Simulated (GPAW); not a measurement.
Computed results, one entry a study.

**How the form of the self-energy moves the gap of Tellurium (P3_121, 3 atoms a cell)**

Symmetry: P3_121, No. 152, trigonal system. The conventional cell has a = 4.454 Å, b = 4.454 Å, c = 5.924 Å, α = 90.00°, β = 90.00°, γ = 120.00°. Nearest to Te lie 2 Te at 2.86 Å.

```yaml
method: DFT, PBE, plane waves, PAW (and 1 further level or step)
program: GPAW 26.7.0
settings_of_one_run: cutoff 450 eV, GPAW PAW setups 1.2.1 data release, 3×3×4 k-mesh, nbands 131
cost: 4 runs, 2.1 min in all on 4 MPI ranks of Intel Xeon 6975P-C (Granite Rapids), shared host (the runs of this entry)
notes: The database entry behind the starting cell differs from later determinations by our own check (inner coordinate of an old entry). The cell and positions come from the Crystallography Open Database and are kept as given unless a step says otherwise. Limits: no spin-orbit coupling. Bands and cutoff are finite, so the gap is not at the basis limit. The miss can reach some tenths of an eV and take either sign; the mesh is an error of its own. The 3×3×4 mesh is coarse for this cell, which bears on the long-range parts of exchange and screening. With atoms this heavy and so narrow a gap, spin-orbit coupling can invert the bands. These scalar-relativistic gaps are then model values, not to be set against experiment, and a spin-orbit change taken from DFT can’t simply be added.
g0w0_godby_needs_plasmon_pole: 0.383 eV
g0w0_full_frequency_hilbert_transform: 0.395 eV
g0w0_multipole: 0.389 eV
known_limits: not at the basis limit; model gap, bands may invert with spin-orbit coupling; no spin-orbit coupling; coarse k mesh
```

G0W0, full frequency, Hilbert transform: +0.012 eV against G0W0, Godby-Needs plasmon pole. G0W0, multipole: +0.006 eV against G0W0, Godby-Needs plasmon pole.

[Paths, hosts, dates, memory and timing lines, banners, echoed tables and standing remarks are left out of the program output.]

[Logs are printed without paths, hosts, clocks, repeated set-up lines and the standing remarks that a program may print on its own settings, such as how far it seeks lower states.]

[Runs of the session that timed out or met a known fault of the program may be left out.]

[Hosts, paths, dates, database ids (printed as entryN), source tags and the programs' standing remarks are cut or masked in the printed files.]
